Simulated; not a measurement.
# SrBr2 (Pnma): the host for defect calculations

Aim: the runs on the perfect crystal SrBr2 (Pnma) that a defect calculation needs first.

Program: an electronic-structure code. Level of theory: plane-wave PAW DFT, PBEsol; relaxation of the defect-free supercell from random displacements, a test of the host's stability; PAW set soft_1. Results are calculated unless marked as measured.

## Step 1: Set-up

The cell holds 72 atoms: 24 Sr and 48 Br. Cell: a = 11.228 Å, b = 14.057 Å, c = 15.403 Å, α = 90.0°, β = 90.0°, γ = 90.0°.

## Step 2: Defect free supercell relaxed from displaced atoms

The input displaces the atoms at random before the relaxation, so that it can leave a symmetric saddle if there is one.

pristine.rattled/input.yaml reads:

```yaml
crystal:
  lattice:
    - [11.2283680975, 0.0, 0.0]
    - [0.0, 14.0566884217, 0.0]
    - [0.0, 0.0, 15.403379184]
  atoms:
    - { symbol: Sr, position: [0.8318233299, 0.0833333333, 0.0681424831] }
    - { symbol: Sr, position: [0.1681766701, 0.25, 0.4318575169] }
    - { symbol: Sr, position: [0.3318233299, 0.0833333333, 0.1818575169] }
    - { symbol: Sr, position: [0.6681766701, 0.25, 0.3181424831] }
    - { symbol: Br, position: [0.3904560618, 0.25, 0.3088113957] }
    - { symbol: Br, position: [0.6095439382, 0.0833333333, 0.1911886043] }
    - { symbol: Br, position: [0.1249141356, 0.0833333333, 0.309964099] }
    - { symbol: Br, position: [0.1095439382, 0.0833333333, 0.0588113957] }
    - { symbol: Br, position: [0.6249141356, 0.0833333333, 0.440035901] }
    - { symbol: Br, position: [0.8750858644, 0.25, 0.190035901] }
    - { symbol: Br, position: [0.8904560618, 0.25, 0.4411886043] }
    - { symbol: Br, position: [0.3750858644, 0.25, 0.059964099] }
    - { symbol: Sr, position: [0.8318233299, 0.0833333333, 0.5681424831] }
    - { symbol: Sr, position: [0.1681766701, 0.25, 0.9318575169] }
    - { symbol: Sr, position: [0.3318233299, 0.0833333333, 0.6818575169] }
    - { symbol: Sr, position: [0.6681766701, 0.25, 0.8181424831] }
    - { symbol: Br, position: [0.3904560618, 0.25, 0.8088113957] }
    - { symbol: Br, position: [0.6095439382, 0.0833333333, 0.6911886043] }
    - { symbol: Br, position: [0.1249141356, 0.0833333333, 0.809964099] }
    - { symbol: Br, position: [0.1095439382, 0.0833333333, 0.5588113957] }
    - { symbol: Br, position: [0.6249141356, 0.0833333333, 0.940035901] }
    - { symbol: Br, position: [0.8750858644, 0.25, 0.690035901] }
    - { symbol: Br, position: [0.8904560618, 0.25, 0.9411886043] }
    - { symbol: Br, position: [0.3750858644, 0.25, 0.559964099] }
    - { symbol: Sr, position: [0.8318233299, 0.4166666667, 0.0681424831] }
    - { symbol: Sr, position: [0.1681766701, 0.5833333333, 0.4318575169] }
    - { symbol: Sr, position: [0.3318233299, 0.4166666667, 0.1818575169] }
    - { symbol: Sr, position: [0.6681766701, 0.5833333333, 0.3181424831] }
    - { symbol: Br, position: [0.3904560618, 0.5833333333, 0.3088113957] }
    - { symbol: Br, position: [0.6095439382, 0.4166666667, 0.1911886043] }
    - { symbol: Br, position: [0.1249141356, 0.4166666667, 0.309964099] }
    - { symbol: Br, position: [0.1095439382, 0.4166666667, 0.0588113957] }
    - { symbol: Br, position: [0.6249141356, 0.4166666667, 0.440035901] }
    - { symbol: Br, position: [0.8750858644, 0.5833333333, 0.190035901] }
    - { symbol: Br, position: [0.8904560618, 0.5833333333, 0.4411886043] }
    - { symbol: Br, position: [0.3750858644, 0.5833333333, 0.059964099] }
    - { symbol: Sr, position: [0.8318233299, 0.4166666667, 0.5681424831] }
    - { symbol: Sr, position: [0.1681766701, 0.5833333333, 0.9318575169] }
    - { symbol: Sr, position: [0.3318233299, 0.4166666667, 0.6818575169] }
    - { symbol: Sr, position: [0.6681766701, 0.5833333333, 0.8181424831] }
    - { symbol: Br, position: [0.3904560618, 0.5833333333, 0.8088113957] }
    - { symbol: Br, position: [0.6095439382, 0.4166666667, 0.6911886043] }
    - { symbol: Br, position: [0.1249141356, 0.4166666667, 0.809964099] }
    - { symbol: Br, position: [0.1095439382, 0.4166666667, 0.5588113957] }
    - { symbol: Br, position: [0.6249141356, 0.4166666667, 0.940035901] }
    - { symbol: Br, position: [0.8750858644, 0.5833333333, 0.690035901] }
    - { symbol: Br, position: [0.8904560618, 0.5833333333, 0.9411886043] }
    - { symbol: Br, position: [0.3750858644, 0.5833333333, 0.559964099] }
    - { symbol: Sr, position: [0.8318233299, 0.75, 0.0681424831] }
    - { symbol: Sr, position: [0.1681766701, 0.9166666667, 0.4318575169] }
    - { symbol: Sr, position: [0.3318233299, 0.75, 0.1818575169] }
    - { symbol: Sr, position: [0.6681766701, 0.9166666667, 0.3181424831] }
    - { symbol: Br, position: [0.3904560618, 0.9166666667, 0.3088113957] }
    - { symbol: Br, position: [0.6095439382, 0.75, 0.1911886043] }
    - { symbol: Br, position: [0.1249141356, 0.75, 0.309964099] }
    - { symbol: Br, position: [0.1095439382, 0.75, 0.0588113957] }
    - { symbol: Br, position: [0.6249141356, 0.75, 0.440035901] }
    - { symbol: Br, position: [0.8750858644, 0.9166666667, 0.190035901] }
    - { symbol: Br, position: [0.8904560618, 0.9166666667, 0.4411886043] }
    - { symbol: Br, position: [0.3750858644, 0.9166666667, 0.059964099] }
    - { symbol: Sr, position: [0.8318233299, 0.75, 0.5681424831] }
    - { symbol: Sr, position: [0.1681766701, 0.9166666667, 0.9318575169] }
    - { symbol: Sr, position: [0.3318233299, 0.75, 0.6818575169] }
    - { symbol: Sr, position: [0.6681766701, 0.9166666667, 0.8181424831] }
    - { symbol: Br, position: [0.3904560618, 0.9166666667, 0.8088113957] }
    - { symbol: Br, position: [0.6095439382, 0.75, 0.6911886043] }
    - { symbol: Br, position: [0.1249141356, 0.75, 0.809964099] }
    - { symbol: Br, position: [0.1095439382, 0.75, 0.5588113957] }
    - { symbol: Br, position: [0.6249141356, 0.75, 0.940035901] }
    - { symbol: Br, position: [0.8750858644, 0.9166666667, 0.690035901] }
    - { symbol: Br, position: [0.8904560618, 0.9166666667, 0.9411886043] }
    - { symbol: Br, position: [0.3750858644, 0.9166666667, 0.559964099] }
basis:
  ecutwfc: 420
  xc_grid: 2
hamiltonian:
  xc: pbesol
  pseudopotentials: { kind: paw, paw: { folder: soft_1 }, xc_functional: pbe }
kpoints:
  mp_grid: { grid: [1, 1, 1], shift: [0.25, 0.25, 0.25] }
scf:
  occupations: { method: fermi_dirac, width: 0.01 }
  max_iter: 80
output:
  forces: true
relax:
  f_tol: 0.01
  max_steps: 120
  random_displacement: { amplitude: 0.08, seed: 992 }
checkpoint:
  write: "../pristine.rattled.run"
  compress: false
  write_wavefunctions: false
  write_every: 100000
```

Launch:

```
dft run input.yaml --threads 4 --pin off --max-ram 7536MiB --backend cpu --events-out ev --progress --plain --runs-dir out
```

Numbers of over 12 decimals in the logs are rounded to 6 here.

Output:

```text
[... repeated set-up lines and file paths are left out, and long positions are rounded to six places ...]
Engine: dft, aarch64-unknown-linux-gnu
Pseudopotentials: kind: paw
Pseudopotential: Sr, paw, valence charge 10, recommended cutoff 420 eV (normal), soft_1/Sr.paw
Pseudopotential: Br, paw, valence charge 7, recommended cutoff 420 eV (normal), soft_1/Br.paw
Functional definition: PBEsol
  exchange = pbesol_x
  correlation = pbesol_c
Crystal: 72 atoms, lattice volume = 2431.172 Å³
Basis set: ecut = 420 eV, 47533 PW (Γ), exchange–correlation on 160×192×216 points (8 copies of the dense FFT grid, shifted against one another)
Bands: 360, of which v1, the nominal top of the filled ones, is band 288 counted from 1 (287 counted from 0)
Symmetry: 1 space group operations
k-points: 1
Non-local potential: Sr, projectors of the file, l = 0: 3, l = 1: 2, l = 2: 2
Non-local potential: Br, projectors of the file, l = 0: 2, l = 1: 2, l = 2: 2
PAW form: soft (Blöchl's): semilocal exchange-correlation on the pseudo side does not see the compensation charge
PAW frozen core: Sr, regenerated for the run's functional, and the local potential with it (the file was generated under x = pbe(κ = 0.804, μ = 0.219515), c = pbe(β = 0.066725))
PAW frozen core: Br, regenerated for the run's functional, and the local potential with it (the file was generated under x = pbe(κ = 0.804, μ = 0.219515), c = pbe(β = 0.066725))
PAW one-centre angular grid: Sr, 110 points (default); XC on 64 Gauss nodes
PAW one-centre angular grid: Br, 110 points (default); XC on 64 Gauss nodes
Initial density: superposition of atomic densities (chi_scale 0.1, normalization cell, long waves kept (reshape's long-wave potential 0.06 eV rms))
Initial wavefunctions: pseudopotential atomic-orbital guess
Functional: x = pbesol(κ = 0.804, μ = 0.123457), c = pbesol(β = 0.046)
SCF iter   1: F=—  HF=-215350.885502 eV  |F-HF|=—  |Δ(HF+E_count)|=         —  Δρ=3.74e-2  dr2=8.66e1  ethr=3.10e-3  ⟨swp⟩=15.0  Hψ=2314  notcnv=0  defer=9
preconditioner: auto → Resta (q_TF=auto, 2.146 Å⁻¹)  ε∞=3.9  [insulator: Δε(μ)=3.528 eV  Ē_g=8.610 eV  σ=0.010 eV  W_gap=1.00  n_scr=396 (ndim 8)  ℏωp=14.8 eV  f_vac=0.013  D(μ)=0.00/eV (n_scr^D=0)  ε∞_Penn≈3.9]
SCF iter   2: F=—  HF=-215324.469837 eV  |F-HF|=—  |Δ(HF+E_count)|=    2.64e1  Δρ=1.50e-2  dr2=1.56e1  ethr=3.10e-3  ⟨swp⟩=4.0  Hψ=1021  notcnv=0  defer=60
SCF iter   3: F=—  HF=-215318.470373 eV  |F-HF|=—  |Δ(HF+E_count)|=    6.00e0  Δρ=4.96e-3  dr2=1.29e0  ethr=2.70e-3  ⟨swp⟩=5.0  Hψ=606  notcnv=0  defer=60
SCF iter   4: F=—  HF=-215318.328375 eV  |F-HF|=—  |Δ(HF+E_count)|=   1.42e-1  Δρ=1.40e-3  dr2=7.98e-2  ethr=2.25e-4  ⟨swp⟩=4.0  Hψ=689  notcnv=0  defer=68
SCF iter   5: F=—  HF=-215318.369600 eV  |F-HF|=—  |Δ(HF+E_count)|=   4.12e-2  Δρ=3.39e-4  dr2=6.21e-3  ethr=1.39e-5  ⟨swp⟩=4.0  Hψ=459  notcnv=0  defer=68
SCF iter   6: F=—  HF=-215318.384444 eV  |F-HF|=—  |Δ(HF+E_count)|=   1.48e-2  Δρ=1.03e-4  dr2=4.38e-4  ethr=1.08e-6  ⟨swp⟩=4.0  Hψ=496  notcnv=0  defer=68
SCF iter   7: F=—  HF=-215318.386042 eV  |F-HF|=—  |Δ(HF+E_count)|=   1.60e-3  Δρ=2.85e-5  dr2=3.44e-5  ethr=7.61e-8  ⟨swp⟩=2.0  Hψ=556  notcnv=0  defer=68
SCF iter   8: F=—  HF=-215318.386163 eV  |F-HF|=—  |Δ(HF+E_count)|=   1.21e-4  Δρ=7.69e-6  dr2=1.91e-6  ethr=4.34e-10  ⟨swp⟩=3.0  Hψ=1496  notcnv=0
SCF iter   9: F=-215318.386171 eV  HF=-215318.386171 eV  |F-HF|=8.66e-8  |Δ(HF+E_count)|=   8.05e-6  Δρ=1.84e-6  dr2=8.21e-8  ethr=3.31e-10  ⟨swp⟩=2.0  Hψ=1093  notcnv=0
SCF 1 converged in 9 iterations: F = -215318.386171 eV  dr2 = 8.21e-8
  greatest PAW one-centre occupation: 0.986 electrons in one spin orbital (limit 2), on the Sr atom at site 39 (counted from 0), in its partial waves of l = 0
relax step   1: F+E_penalty+E_count = -215318.38617128 eV  Δ(F+E_penalty+E_count) = +0.000e0 eV  max|allowed force component| = 5.376e-1 eV/Å  Δτ_max = 0.0000 Å  (9 SCF iters, dr2 threshold 2.50e-6 eV, accepted)
[... the SCF cycles and remarks between the steps are left out from here to the last step ...]
relax step   2: F+E_penalty+E_count = -215319.08923200 eV  Δ(F+E_penalty+E_count) = -7.031e-1 eV  max|allowed force component| = 1.722e-1 eV/Å  Δτ_max = 0.1177 Å  (6 SCF iters, dr2 threshold 1.81e-5 eV, accepted)
relax step   3: F+E_penalty+E_count = -215319.15349363 eV  Δ(F+E_penalty+E_count) = -6.426e-2 eV  max|allowed force component| = 1.324e-2 eV/Å  Δτ_max = 0.0585 Å  (6 SCF iters, dr2 threshold 1.85e-6 eV, accepted)
SCF iter   1: F=—  HF=-215319.154632 eV  |F-HF|=—  |Δ(HF+E_count)|=         —  Δρ=2.64e-4  dr2=2.59e-3  ethr=6.71e-6  ⟨swp⟩=7.0  Hψ=774  notcnv=0  defer=66
SCF iter   2: F=—  HF=-215319.153843 eV  |F-HF|=—  |Δ(HF+E_count)|=   7.89e-4  Δρ=1.20e-4  dr2=4.03e-4  ethr=4.50e-7  ⟨swp⟩=2.0  Hψ=676  notcnv=0  defer=66
SCF iter   3: F=—  HF=-215319.153724 eV  |F-HF|=—  |Δ(HF+E_count)|=   1.19e-4  Δρ=2.62e-5  dr2=1.11e-5  ethr=6.99e-8  ⟨swp⟩=2.0  Hψ=558  notcnv=0  defer=66
SCF iter   4: F=—  HF=-215319.154075 eV  |F-HF|=—  |Δ(HF+E_count)|=   3.51e-4  Δρ=4.05e-6  dr2=6.59e-7  ethr=1.92e-9  ⟨swp⟩=2.0  Hψ=582  notcnv=0  defer=66
SCF iter   5: F=-215319.154076 eV  HF=-215319.154075 eV  |F-HF|=6.47e-8  |Δ(HF+E_count)|=   1.12e-7  Δρ=1.19e-6  dr2=5.19e-8  ethr=1.74e-11  ⟨swp⟩=5.0  Hψ=1220  notcnv=0
SCF 4 converged in 5 iterations: F = -215319.154076 eV  dr2 = 5.19e-8
relax step   4: F+E_penalty+E_count = -215319.15407554 eV  Δ(F+E_penalty+E_count) = -5.819e-4 eV  max|allowed force component| = 2.886e-3 eV/Å  Δτ_max = 0.0078 Å  (5 SCF iters, accepted)
SCF converged after 5 iterations
Free energy (F): -215319.154076 eV
Harris-Foulkes:  -215319.154075 eV  (|F-HF|=6.47e-8)
Internal energy: -215319.154076 eV  (E = F + TS)
E sigma→0 (E₀):  -215319.154076 eV
Fermi energy:    5.223323 eV
--- Per-component energies (eV) ---
  E_band       = -3728.939429
  E_kinetic    = 11937.819170
  E_local      = -28652.007611  (includes V_loc(G=0)·N_el)
  E_nonlocal   = 8114.525832
  E_hartree    = 7583.304901
  E_xc         = -13555.644016
  E_vxc        = -9000.609604  (∫ρ·V_xc dr)
  E_paw        = -172272.174306  (= ΣΔE_a)
  E_vpaw       = -1295.276508  (= ΣTr[D̂ρ^β])
  E_aug_tail   = -0.000398  (compensation charges beyond the density's cutoff)
  E_ewald      = -28482.631001
  E_core_change = 7.653354  (= ΣΔE_core)
  E_smearing   = -0.000000  (= −TS)
  E_closure    = -0.000000  (closes the sum)
  Σ components = -215319.154076   (vs F -215319.154076, Δ=0.00e0)
--- Forces (eV/Å), atoms counted from 1 ---
  atom   1  Sr     0.00088976     0.00116709    -0.00095145
  atom   2  Sr     0.00096852    -0.00022089    -0.00090658
  atom   3  Sr    -0.00014682     0.00016254    -0.00089879
  atom   4  Sr     0.00048718     0.00065550    -0.00188134
  atom   5  Br    -0.00021155    -0.00011008     0.00036092
  atom   6  Br    -0.00037955     0.00000727     0.00023127
  atom   7  Br    -0.00068888    -0.00020205     0.00124289
  atom   8  Br    -0.00013181    -0.00010376    -0.00028852
  atom   9  Br     0.00009110    -0.00069248     0.00011798
  atom  10  Br     0.00065766    -0.00008842     0.00065991
  atom  11  Br     0.00053437    -0.00026994     0.00060382
  atom  12  Br     0.00021022     0.00015846     0.00045698
  atom  13  Sr    -0.00078865    -0.00013716    -0.00009668
  atom  14  Sr     0.00032509     0.00024608     0.00223708
  atom  15  Sr    -0.00016610     0.00080703     0.00178113
  atom  16  Sr    -0.00084431     0.00004665     0.00200708
  atom  17  Br     0.00032896     0.00015141    -0.00056251
  atom  18  Br    -0.00003221    -0.00011286    -0.00087127
  atom  19  Br    -0.00013330    -0.00005040    -0.00054088
  atom  20  Br    -0.00016443    -0.00030990    -0.00019264
  atom  21  Br    -0.00035030    -0.00044298    -0.00076770
  atom  22  Br     0.00040953    -0.00018848    -0.00110049
  atom  23  Br    -0.00029737    -0.00001754    -0.00034340
  atom  24  Br    -0.00046652    -0.00015504     0.00043428
  atom  25  Sr     0.00016099    -0.00115992    -0.00049637
  atom  26  Sr     0.00076931     0.00041770    -0.00156270
  atom  27  Sr     0.00044837    -0.00018197    -0.00063375
  atom  28  Sr     0.00008241    -0.00052336    -0.00228469
  atom  29  Br     0.00001151    -0.00010772     0.00101917
  atom  30  Br    -0.00025699     0.00011621     0.00032826
  atom  31  Br    -0.00080413     0.00014903     0.00133875
  atom  32  Br     0.00011158    -0.00003677    -0.00021215
  atom  33  Br     0.00013393     0.00067185     0.00030753
  atom  34  Br     0.00076306     0.00061288     0.00043595
  atom  35  Br     0.00029787     0.00037464     0.00051481
  atom  36  Br     0.00006345     0.00020458     0.00034802
  atom  37  Sr    -0.00095837    -0.00031013    -0.00053871
  atom  38  Sr     0.00006142    -0.00115443     0.00150678
  atom  39  Sr     0.00012867    -0.00107873     0.00215119
  atom  40  Sr    -0.00029493    -0.00003644     0.00180630
[...]
atom  61  Sr    -0.00059790    -0.00062776    -0.00085400
  atom  62  Sr     0.00021713     0.00061889     0.00181007
  atom  63  Sr    -0.00022417    -0.00053602     0.00139499
  atom  64  Sr    -0.00052024     0.00059792     0.00122338
  atom  65  Br    -0.00000399    -0.00032000    -0.00061557
  atom  66  Br     0.00001519    -0.00045331    -0.00069386
  atom  67  Br    -0.00053321    -0.00009646    -0.00035859
  atom  68  Br    -0.00029855     0.00002276     0.00059578
  atom  69  Br    -0.00096041    -0.00013482    -0.00117908
  atom  70  Br     0.00015000    -0.00056921    -0.00096386
  atom  71  Br     0.00005079    -0.00046714    -0.00046394
  atom  72  Br    -0.00003442    -0.00033177     0.00026177
  max |Σ_I F_I| component: 1.11e-4 eV/Å
--- Relaxed structure (4 steps of the walk, 4 accepted, 0 SCFs on fresh bases) ---
  F+E_penalty+E_count = -215319.15407554 eV   max|allowed force component| = 2.886e-3 eV/Å
  atoms:
    - { symbol: Sr, position: [0.832021, 0.083681, 0.068540] }
    - { symbol: Sr, position: [0.168275, 0.250365, 0.431788] }
    - { symbol: Sr, position: [0.332042, 0.083706, 0.181797] }
    - { symbol: Sr, position: [0.668237, 0.250340, 0.318508] }
    - { symbol: Br, position: [0.390543, 0.250377, 0.308778] }
    - { symbol: Br, position: [0.609751, 0.083657, 0.191529] }
    - { symbol: Br, position: [0.125033, 0.083703, 0.309838] }
    - { symbol: Br, position: [0.109767, 0.083695, 0.058788] }
    - { symbol: Br, position: [0.625023, 0.083729, 0.440478] }
    - { symbol: Br, position: [0.875218, 0.250384, 0.190415] }
    - { symbol: Br, position: [0.890558, 0.250394, 0.441472] }
    - { symbol: Br, position: [0.375274, 0.250361, 0.059841] }
    - { symbol: Sr, position: [0.832095, 0.083767, 0.568515] }
    - { symbol: Sr, position: [0.168288, 0.250346, 0.931744] }
    - { symbol: Sr, position: [0.332109, 0.083732, 0.681756] }
    - { symbol: Sr, position: [0.668354, 0.250361, 0.818469] }
    - { symbol: Br, position: [0.390597, 0.250382, 0.808770] }
    - { symbol: Br, position: [0.609833, 0.083709, 0.691511] }
    - { symbol: Br, position: [0.125084, 0.083680, 0.809833] }
    - { symbol: Br, position: [0.109797, 0.083732, 0.558796] }
    - { symbol: Br, position: [0.625067, 0.083718, 0.940440] }
    - { symbol: Br, position: [0.875380, 0.250420, 0.690455] }
    - { symbol: Br, position: [0.890589, 0.250352, 0.941514] }
    - { symbol: Br, position: [0.375351, 0.250398, 0.559815] }
    - { symbol: Sr, position: [0.832045, 0.417068, 0.068486] }
    - { symbol: Sr, position: [0.168262, 0.583670, 0.431806] }
    - { symbol: Sr, position: [0.332031, 0.417049, 0.181765] }
    - { symbol: Sr, position: [0.668238, 0.583684, 0.318542] }
    - { symbol: Br, position: [0.390525, 0.583702, 0.308773] }
    - { symbol: Br, position: [0.609749, 0.417036, 0.191494] }
    - { symbol: Br, position: [0.125042, 0.417026, 0.309825] }
    - { symbol: Br, position: [0.109770, 0.417049, 0.058760] }
    - { symbol: Br, position: [0.625021, 0.416995, 0.440441] }
    - { symbol: Br, position: [0.875227, 0.583685, 0.190445] }
    - { symbol: Br, position: [0.890557, 0.583713, 0.441503] }
    - { symbol: Br, position: [0.375297, 0.583727, 0.059837] }
    - { symbol: Sr, position: [0.832080, 0.417057, 0.568484] }
    - { symbol: Sr, position: [0.168311, 0.583724, 0.931752] }
    - { symbol: Sr, position: [0.332095, 0.417077, 0.681737] }
    - { symbol: Sr, position: [0.668320, 0.583689, 0.818458] }
    - { symbol: Br, position: [0.390601, 0.583738, 0.808744] }
    - { symbol: Br, position: [0.609800, 0.417018, 0.691473] }
    - { symbol: Br, position: [0.125118, 0.417041, 0.809843] }
    - { symbol: Br, position: [0.109799, 0.417020, 0.558789] }
    - { symbol: Br, position: [0.625082, 0.417028, 0.940412] }
    - { symbol: Br, position: [0.875341, 0.583692, 0.690435] }
    - { symbol: Br, position: [0.890587, 0.583709, 0.941479] }
    - { symbol: Br, position: [0.375338, 0.583734, 0.559820] }
    - { symbol: Sr, position: [0.832043, 0.750368, 0.068532] }
    - { symbol: Sr, position: [0.168241, 0.917030, 0.431797] }
    - { symbol: Sr, position: [0.331996, 0.750374, 0.181804] }
    - { symbol: Sr, position: [0.668223, 0.917006, 0.318593] }
    - { symbol: Br, position: [0.390521, 0.917019, 0.308809] }
    - { symbol: Br, position: [0.609746, 0.750376, 0.191530] }
    - { symbol: Br, position: [0.125001, 0.750357, 0.309862] }
    - { symbol: Br, position: [0.109744, 0.750351, 0.058793] }
    - { symbol: Br, position: [0.625064, 0.750334, 0.440490] }
    - { symbol: Br, position: [0.875244, 0.917033, 0.190494] }
    - { symbol: Br, position: [0.890530, 0.917076, 0.441545] }
    - { symbol: Br, position: [0.375275, 0.917027, 0.059861] }
    - { symbol: Sr, position: [0.832122, 0.750420, 0.568547] }
    - { symbol: Sr, position: [0.168300, 0.917021, 0.931770] }
    - { symbol: Sr, position: [0.332128, 0.750433, 0.681749] }
    - { symbol: Sr, position: [0.668357, 0.917035, 0.818513] }
    - { symbol: Br, position: [0.390622, 0.917070, 0.808794] }
    - { symbol: Br, position: [0.609841, 0.750419, 0.691508] }
    - { symbol: Br, position: [0.125108, 0.750390, 0.809821] }
    - { symbol: Br, position: [0.109814, 0.750373, 0.558783] }
    - { symbol: Br, position: [0.625107, 0.750352, 0.940438] }
    - { symbol: Br, position: [0.875383, 0.917104, 0.690477] }
    - { symbol: Br, position: [0.890585, 0.917044, 0.941541] }
    - { symbol: Br, position: [0.375329, 0.917086, 0.559814] }
```

The job ended after 5.2 min (4 threads of Arm Neoverse N1, shared host; peak memory 4.1 GiB; 20 min of CPU time).

Step by step:

```tsv
step	energy less that of the first step (eV)	largest force component (eV/Å)
1	0.0000	0.5376
2	-0.7031	0.1721
3	-0.7673	0.0132
4	-0.7679	0.0029
```

The relaxation ends 11 meV an atom lower than the displaced start, with a largest force component of 0.0029 eV/Å.

## Step 3: Outcome

* symmetric supercell less the displaced and relaxed one: 0.000 eV

In words: The energy fell by 0.768 eV from the randomly displaced start; the atoms end within 0.005 Å of the sites as typed, once the mean shift is taken out. The displaced cell ends within 0.01 eV of the symmetric one, so no lower structure shows in this supercell. All at zero temperature.

[Logs are printed without paths, hosts, clocks, repeated set-up lines and the standing remarks that a program may print on its own settings, such as how far it seeks lower states.]

[Hosts, paths, dates, database ids (printed as entryN), source tags and the programs' standing remarks are cut or masked in the printed files.]

[Runs of the host that timed out are not shown.]

[For some hosts the program warned that the k-mesh of the response run may be too coarse for force constants and the static dielectric constant; such warnings are not always shown.]
